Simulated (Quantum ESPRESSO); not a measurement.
Consider CdPS3 (R3).

```xyz
10
Lattice="3.1120 1.7967 6.4967 -3.1120 1.7967 6.4967 0.0000 -3.5934 6.4967" Properties=species:S:1:pos:R:3 pbc="T T T"
Cd    0.0000    0.0000   13.0839
Cd    0.0000    0.0000    6.4142
S    -0.9299    1.8873   11.3126
S     2.0994   -0.1383   11.3126
S    -1.1695   -1.7489   11.3126
S     0.9268   -1.8596    8.1877
S    -2.0738    0.1272    8.1877
S     1.1471    1.7324    8.1877
P     0.0000    0.0000   18.3667
P     0.0000    0.0000    1.1044
```

Absorber: atom 10, with 3 S at 2.05 Å (pyramidal, site symmetry 3). Method: Quantum ESPRESSO XSpectra, LDA, full core hole (charged cell), 10-atom cell with 6.2 Å between holes, 5×5×5 k points, dipole transitions, Lorentzian half width 0.3 eV up to 4 eV, rising linearly to 2.5 eV at 25 eV (counted from xe0, 0.6 eV below the zero used here).

Q: Predict the near-edge structure at the P K edge.

Main maxima up to 24 eV above the zero (height): 1.6 eV (4.85), 3.7 eV (1.12) and 6.9 eV (0.89). A K edge sees empty p states on the absorber. The total-energy difference plus the lowest empty eigenvalue puts the zero at 2149.82 eV. One term is added: -15.84 eV, since the hole is spin-paired here and a spin-polarised one costs that much less in the free atom (computed apart). The photon energy is then 2133.98 eV. The functional and the charged cell's background leave an error in such absolute values: in the free atom LDA prices this hole 8.5 eV below PBE (computed apart), and PBE is itself good to a few eV.

The P K spectrum (energy from the lowest empty level; intensity scaled to a mean of 1 over the first 20 eV; the points at xe0, where the cut of filled states can leave a spike, are interpolated; polarised curves are means over the symmetry-equivalent atoms):

| E (eV) | isotropic | ε ⊥ c | ε ∥ c |
| --- | --- | --- | --- |
| -2.0 | 0.07 | 0.07 | 0.08 |
| -1.4 | 0.11 | 0.10 | 0.11 |
| -0.8 | 0.17 | 0.16 | 0.19 |
| -0.2 | 0.34 | 0.30 | 0.43 |
| 0.4 | 1.08 | 0.81 | 1.62 |
| 1.0 | 2.45 | 2.58 | 2.19 |
| 1.6 | 4.71 | 4.85 | 4.44 |
| 2.2 | 2.16 | 2.32 | 1.85 |
| 2.8 | 1.04 | 1.25 | 0.63 |
| 3.4 | 1.04 | 1.36 | 0.42 |
| 4.0 | 0.92 | 1.19 | 0.39 |
| 4.6 | 0.75 | 0.79 | 0.69 |
| 5.2 | 0.74 | 0.71 | 0.79 |
| 5.8 | 0.66 | 0.66 | 0.67 |
| 6.4 | 0.81 | 0.84 | 0.76 |
| 7.0 | 0.89 | 0.93 | 0.81 |
| 7.6 | 0.82 | 0.83 | 0.80 |
| 8.2 | 0.76 | 0.75 | 0.79 |
| 8.8 | 0.76 | 0.75 | 0.80 |
| 9.4 | 0.79 | 0.79 | 0.80 |
| 10.0 | 0.81 | 0.81 | 0.80 |
| 10.6 | 0.80 | 0.79 | 0.81 |
| 11.2 | 0.78 | 0.76 | 0.80 |
| 11.8 | 0.75 | 0.73 | 0.80 |
| 12.4 | 0.74 | 0.71 | 0.79 |
| 13.0 | 0.73 | 0.72 | 0.77 |
| 13.6 | 0.74 | 0.73 | 0.76 |
| 14.2 | 0.74 | 0.74 | 0.75 |
| 14.8 | 0.75 | 0.74 | 0.75 |
| 15.4 | 0.75 | 0.75 | 0.75 |
| 16.0 | 0.76 | 0.76 | 0.75 |
| 16.6 | 0.76 | 0.76 | 0.75 |
| 17.2 | 0.76 | 0.76 | 0.74 |
| 17.8 | 0.75 | 0.75 | 0.73 |
| 18.4 | 0.74 | 0.75 | 0.72 |
| 19.0 | 0.73 | 0.75 | 0.70 |
| 19.6 | 0.72 | 0.74 | 0.67 |
| 20.2 | 0.71 | 0.74 | 0.66 |
| 20.8 | 0.70 | 0.73 | 0.64 |
| 21.4 | 0.70 | 0.73 | 0.63 |
| 22.0 | 0.69 | 0.72 | 0.63 |
| 22.6 | 0.69 | 0.72 | 0.63 |
| 23.2 | 0.69 | 0.71 | 0.63 |
| 23.8 | 0.68 | 0.71 | 0.62 |
| 24.4 | 0.67 | 0.70 | 0.61 |
| 25.0 | 0.66 | 0.69 | 0.60 |
| 25.6 | 0.65 | 0.68 | 0.59 |
| 26.2 | 0.64 | 0.66 | 0.58 |
| 26.8 | 0.63 | 0.65 | 0.57 |
| 27.4 | 0.61 | 0.64 | 0.57 |
| 28.0 | 0.61 | 0.63 | 0.56 |
| 28.6 | 0.60 | 0.62 | 0.56 |
| 29.2 | 0.59 | 0.61 | 0.55 |
| 29.8 | 0.59 | 0.60 | 0.55 |
| 30.4 | 0.58 | 0.60 | 0.55 |
| 31.0 | 0.58 | 0.59 | 0.54 |
| 31.6 | 0.57 | 0.58 | 0.54 |

The crystal has 2 inequivalent P sites and not all are shown here, while a measurement adds them all. The holes are only 6.2 Å apart, so the shape is probably not converged with cell size; no larger cell was run here. The structure is a published determination, not relaxed.

Run times and hardware (LDA, CdPS3, 10 atoms, cutoff 40 Ry), on shared hosts:

| program | run | k-mesh | core hole | hardware | wall time |
| --- | --- | --- | --- | --- | --- |
| Quantum ESPRESSO's pw.x | SCF | 5×5×5 | – | 4 MPI ranks of Arm Neoverse V2 | 54 s |
| Quantum ESPRESSO's pw.x | SCF | 4×4×4 | FCH | 4 MPI ranks of Arm Neoverse V2 | 36 s |
| Quantum ESPRESSO's xspectra.x | a stored spectrum broadened anew | 5×5×5 | FCH | 1 thread of Arm Neoverse V2 | 3.5 s |

Each time is that of one step. Some steps read the files of earlier runs, which need not all be listed here.

[Banner, clock and machine lines of the logs are left out without a mark of their own.]

[Logs are printed without paths, hosts, clocks, repeated set-up lines and the standing remarks that a program may print on its own settings, such as how far it seeks lower states.]

[Hosts, paths, dates, database ids (printed as entryN), source tags and the programs' standing remarks are cut or masked in the printed files.]

[Lists of maxima count a maximum above −3 eV only where it reaches 4 % of the highest in the window and stands out from its surroundings by 2 % of it (1.5 % where it reaches 55 %); shoulders and weaker maxima are passed over, and of the rest the first, up to two pre-edge ones and the few strongest are named.]

[This study's Quantum ESPRESSO runs used version 7.5.]
